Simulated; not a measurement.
# Magnetic state of MnCO3 from several starts

A self-consistent run ends on one state, which hangs on the start. Several orders of MnCO3 are therefore started and their energies compared.

Main program and level: unnamed code; PBE with U = 4 eV on Mn d; plane-wave spin-polarised DFT, collinear, PAW, self-consistent single point; PAW set soft_1.

This is a report of a sequence of runs, with most program output left out.

In doubt: warnings of the run leave room for a lower electronic state (step 2), so energies may not be the lowest and differences between runs may mislead.

### 1. Starting point

The structure is trigonal, space group R3c (No. 161). The conventional cell has a = 4.778 Å, b = 4.778 Å, c = 15.508 Å, α = 90.00°, β = 90.00°, γ = 120.00°. Nearest to Mn lie 6 O at 2.18 to 2.19 Å. Nearest to C lie 3 O at 1.29 Å. Nearest to O lie 1 C at 1.29 Å and 2 Mn at 2.18 to 2.19 Å. Farther neighbours and most contacts between anions are not listed.

Structure file:

```cif
data_structure
_symmetry_space_group_name_H-M 'P 1'
_symmetry_Int_Tables_number 1
_cell_length_a 5.8591
_cell_length_b 5.8591
_cell_length_c 5.8591
_cell_angle_alpha 48.124
_cell_angle_beta 48.124
_cell_angle_gamma 48.124
_cell_volume 102.19
loop_
_atom_site_label
_atom_site_type_symbol
_atom_site_fract_x
_atom_site_fract_y
_atom_site_fract_z
_atom_site_occupancy
Mn1 Mn 0.98988 0.98988 0.98988 1
Mn2 Mn 0.48988 0.48988 0.48988 1
C3 C 0.74032 0.74032 0.74032 1
C4 C 0.24032 0.24032 0.24032 1
O5 O 0.24104 0.51014 0.96950 1
O6 O 0.96950 0.24104 0.51014 1
O7 O 0.51014 0.96950 0.24104 1
O8 O 0.46950 0.01014 0.74104 1
O9 O 0.01014 0.74104 0.46950 1
O10 O 0.74104 0.46950 0.01014 1
```

### 2. Run 1 (ferro ++)

The first start has every moment pointing the same way.

Input file input.yaml:

```yaml
crystal:
  lattice:
    - [2.388897808, 1.3792307925, 5.1691778627]
    - [-2.388897808, 1.3792307925, 5.1691778627]
    - [0.0, -2.758461585, 5.1691778627]
  atoms:
    - { symbol: Mn, position: [0.98987628, 0.98987628, 0.98987628], spin: 4.5 }
    - { symbol: Mn, position: [0.48987628, 0.48987628, 0.48987628], spin: 4.5 }
    - { symbol: C, position: [0.74032121, 0.74032121, 0.74032121] }
    - { symbol: C, position: [0.24032121, 0.24032121, 0.24032121] }
    - { symbol: O, position: [0.24104395, 0.51014458, 0.96949969] }
    - { symbol: O, position: [0.96949969, 0.24104395, 0.51014458] }
    - { symbol: O, position: [0.51014458, 0.96949969, 0.24104395] }
    - { symbol: O, position: [0.46949969, 0.01014458, 0.74104395] }
    - { symbol: O, position: [0.01014458, 0.74104395, 0.46949969] }
    - { symbol: O, position: [0.74104395, 0.46949969, 0.01014458] }
magnetization:
  spin_polarized: true
kpoints:
  mp_grid: { grid: [6, 6, 6] }
hamiltonian:
  xc: pbe
  hubbard:
    sites: [{ species: Mn, l: d, u_eff: 4.0 }]
    projectors: ortho-atomic
  pseudopotentials: { kind: paw, paw: { folder: soft_1 } }
scf:
  occupations: { method: fermi_dirac, width: 0.05 }
checkpoint:
  write: ground.run
  compress: false
  write_wavefunctions: false
  write_every: 100000
```

Run with:

```console
$ dft run input.yaml --threads 4 --pin off --max-ram 15360MiB --backend cpu --events-out ev --progress --plain --runs-dir out
```

Run time: 13 s. Hardware: 4 threads of Arm Neoverse V1, shared host; peak memory 0.58 GiB; 49 s of CPU time.

Site moment by atom:

| atom | site moment (μB) |
| --- | --- |
| Mn1 | 4.28 |
| Mn2 | 4.28 |
| C3 | 0.02 |
| C4 | 0.02 |
| O5 | 0.03 |
| O6 | 0.03 |
| O7 | 0.03 |
| O8 | 0.03 |
| O9 | 0.03 |
| O10 | 0.03 |

The run ends ferromagnetic, with moments up to 4.28 μB.

### 3. Order 2, typed as antiferro +−

Now an order with opposed moments, at the same cutoff and smearing.

To compare like with like, the orbital state of the lowest run so far is carried over.

Changes to input.yaml since step 2:

```diff
@@ -7,3 +7,3 @@
     - { symbol: Mn, position: [0.98987628, 0.98987628, 0.98987628], spin: 4.5 }
-    - { symbol: Mn, position: [0.48987628, 0.48987628, 0.48987628], spin: 4.5 }
+    - { symbol: Mn, position: [0.48987628, 0.48987628, 0.48987628], spin: -4.5 }
     - { symbol: C, position: [0.74032121, 0.74032121, 0.74032121] }
@@ -23,3 +23,34 @@
   hubbard:
-    sites: [{ species: Mn, l: d, u_eff: 4.0 }]
+    occupation_matrices:
+      a0_more:
+        matrix:
+          - [0.9976, 0.0, 0.0, 0.0, 0.0]
+          - [0.0, 0.9939, 0.0, -0.0034, -0.0002]
+          - [0.0, 0.0, 0.9939, -0.0002, 0.0034]
+          - [0.0, -0.0034, -0.0002, 0.9952, 0.0]
+          - [0.0, -0.0002, 0.0034, 0.0, 0.9952]
+      a0_less:
+        matrix:
+          - [0.0217, 0.0, 0.0, 0.0, 0.0]
+          - [0.0, 0.0621, 0.0, 0.0254, -0.0192]
+          - [0.0, 0.0, 0.0621, -0.0192, -0.0254]
+          - [0.0, 0.0254, -0.0192, 0.0367, 0.0]
+          - [0.0, -0.0192, -0.0254, 0.0, 0.0367]
+      a1_more:
+        matrix:
+          - [0.9976, 0.0, 0.0, 0.0, 0.0]
+          - [0.0, 0.9939, 0.0, 0.0034, -0.0002]
+          - [0.0, 0.0, 0.9939, -0.0002, -0.0034]
+          - [0.0, 0.0034, -0.0002, 0.9952, 0.0]
+          - [0.0, -0.0002, -0.0034, 0.0, 0.9952]
+      a1_less:
+        matrix:
+          - [0.0217, 0.0, 0.0, 0.0, 0.0]
+          - [0.0, 0.0621, 0.0, -0.0254, -0.0192]
+          - [0.0, 0.0, 0.0621, -0.0192, 0.0254]
+          - [0.0, -0.0254, -0.0192, 0.0367, 0.0]
+          - [0.0, -0.0192, 0.0254, 0.0, 0.0367]
+    sites:
+      - { site: 0, l: d, u_eff: 4.0, starting_ns: [{ spin: up, occupation_matrix: a0_more }, { spin: down, occupation_matrix: a0_less }] }
+      - { site: 1, l: d, u_eff: 4.0, starting_ns: [{ spin: up, occupation_matrix: a1_less }, { spin: down, occupation_matrix: a1_more }] }
     projectors: ortho-atomic
@@ -28,2 +59,3 @@
   occupations: { method: fermi_dirac, width: 0.05 }
+  lower_state_search: "off"
 checkpoint:
```

Run time: 16 s. Hardware: 4 threads; peak memory 0.65 GiB; 62 s of CPU time.

Site moment by atom:

| atom | site moment (μB) |
| --- | --- |
| Mn1 | 4.27 |
| Mn2 | -4.27 |
| C3 | 0.00 |
| C4 | 0.00 |
| O5 | 0.00 |
| O6 | 0.00 |
| O7 | 0.00 |
| O8 | 0.00 |
| O9 | 0.00 |
| O10 | 0.00 |

The run ends antiferromagnetic, with moments up to 4.27 μB, 2.73 meV an atom below the first run in free energy.

### 4. Order 3, typed as ferro ++

The density is converged from the given moments; the state reached depends on that start.

The same order again, its shells started from the orbital state of the lowest run.

Input file input.yaml:

```yaml
crystal:
  lattice:
    - [2.388897808, 1.3792307925, 5.1691778627]
    - [-2.388897808, 1.3792307925, 5.1691778627]
    - [0.0, -2.758461585, 5.1691778627]
  atoms:
    - { symbol: Mn, position: [0.98987628, 0.98987628, 0.98987628], spin: 4.5 }
    - { symbol: Mn, position: [0.48987628, 0.48987628, 0.48987628], spin: 4.5 }
    - { symbol: C, position: [0.74032121, 0.74032121, 0.74032121] }
    - { symbol: C, position: [0.24032121, 0.24032121, 0.24032121] }
    - { symbol: O, position: [0.24104395, 0.51014458, 0.96949969] }
    - { symbol: O, position: [0.96949969, 0.24104395, 0.51014458] }
    - { symbol: O, position: [0.51014458, 0.96949969, 0.24104395] }
    - { symbol: O, position: [0.46949969, 0.01014458, 0.74104395] }
    - { symbol: O, position: [0.01014458, 0.74104395, 0.46949969] }
    - { symbol: O, position: [0.74104395, 0.46949969, 0.01014458] }
magnetization:
  spin_polarized: true
kpoints:
  mp_grid: { grid: [6, 6, 6] }
hamiltonian:
  xc: pbe
  hubbard:
    occupation_matrices:
      a0_more:
        matrix:
          - [0.9975, 0.0, 0.0, 0.0, 0.0]
          - [0.0, 0.9938, 0.0, -0.0035, 0.0]
          - [0.0, 0.0, 0.9938, 0.0, 0.0035]
          - [0.0, -0.0035, 0.0, 0.995, 0.0]
          - [0.0, 0.0, 0.0035, 0.0, 0.995]
      a0_less:
        matrix:
          - [0.0227, 0.0, 0.0, 0.0, 0.0]
          - [0.0, 0.0629, 0.0, 0.0248, -0.0203]
          - [0.0, 0.0, 0.0629, -0.0203, -0.0248]
          - [0.0, 0.0248, -0.0203, 0.0385, 0.0]
          - [0.0, -0.0203, -0.0248, 0.0, 0.0385]
      a1_more:
        matrix:
          - [0.9975, 0.0, 0.0, 0.0, 0.0]
          - [0.0, 0.9938, 0.0, 0.0035, 0.0]
          - [0.0, 0.0, 0.9938, 0.0, -0.0035]
          - [0.0, 0.0035, 0.0, 0.995, 0.0]
          - [0.0, 0.0, -0.0035, 0.0, 0.995]
      a1_less:
        matrix:
          - [0.0227, 0.0, 0.0, 0.0, 0.0]
          - [0.0, 0.0629, 0.0, -0.0248, -0.0203]
          - [0.0, 0.0, 0.0629, -0.0203, 0.0248]
          - [0.0, -0.0248, -0.0203, 0.0385, 0.0]
          - [0.0, -0.0203, 0.0248, 0.0, 0.0385]
    sites:
      - { site: 0, l: d, u_eff: 4.0, starting_ns: [{ spin: up, occupation_matrix: a0_more }, { spin: down, occupation_matrix: a0_less }] }
      - { site: 1, l: d, u_eff: 4.0, starting_ns: [{ spin: up, occupation_matrix: a1_more }, { spin: down, occupation_matrix: a1_less }] }
    projectors: ortho-atomic
  pseudopotentials: { kind: paw, paw: { folder: soft_1 } }
scf:
  occupations: { method: fermi_dirac, width: 0.05 }
  lower_state_search: "off"
checkpoint:
  write: ground.run
  compress: false
  write_wavefunctions: false
  write_every: 100000
```

Elapsed: 13 s, on 4 threads; peak memory 0.57 GiB; 49 s of CPU time.

Site moment by atom:

| atom | site moment (μB) |
| --- | --- |
| Mn1 | 4.28 |
| Mn2 | 4.28 |
| C3 | 0.02 |
| C4 | 0.02 |
| O5 | 0.03 |
| O6 | 0.03 |
| O7 | 0.03 |
| O8 | 0.03 |
| O9 | 0.03 |
| O10 | 0.03 |

The run ends ferromagnetic, with moments up to 4.28 μB.

It ends on the same state as the earlier run of this order.

### 5. Ranking

Lowest of the starts tried; no proof of the ground state. Ranking, by row:

| typed order | final state | order kept | energy over the lowest (meV an atom) | energy (meV a magnetic atom) | largest moment (μB) | net moment (μB a cell) | atoms |
| --- | --- | --- | --- | --- | --- | --- | --- |
| antiferro +- | antiferromagnetic | yes | 0 | 0 | 4.269 | 0 | 10 |
| ferro ++ | ferromagnetic | yes | 2.727 | 13.64 | 4.277 | 10 | 10 |

### 6. Summary of results

```
lowest state found                : antiferromagnetic (typed antiferro +−)
largest site moment in that state : 4.27 μB
net moment a cell in that state   : 0 μB
next state                        : ferromagnetic, 13.6 meV a magnetic atom higher
```

What this shows: Of the runs that finished, the antiferromagnetic state from the start «antiferro +−» lies lowest, with moments up to 4.27 μB, 14 meV a magnetic atom below the next, a ferromagnetic state. The moments on Mn change by no more than 1 % between the orders, so they keep their size.

Caveats: Only 2 distinct collinear end states were compared; further patterns, canted and longer-period orders are not in the ranking. The cell is a computed entry of a database, at its computed volume; whether it is the phase that this substance takes at low temperature was not checked, so the results belong to this structure alone. The program's own search for lower states was off in the run that this rests on.

[Logs and program files are shortened in this print: banners, set-up blocks, solver, clock and traceback lines can be left out without a mark of their own.]

[Logs are printed without paths, hosts, clocks, repeated set-up lines and the standing remarks that a program may print on its own settings, such as how far it seeks lower states.]

[Hosts, paths, dates, database ids (printed as entryN), source tags and the programs' standing remarks are cut or masked in the printed files.]

[Where a cell is said to come from a database of computed structures, the database is the Materials Project.]
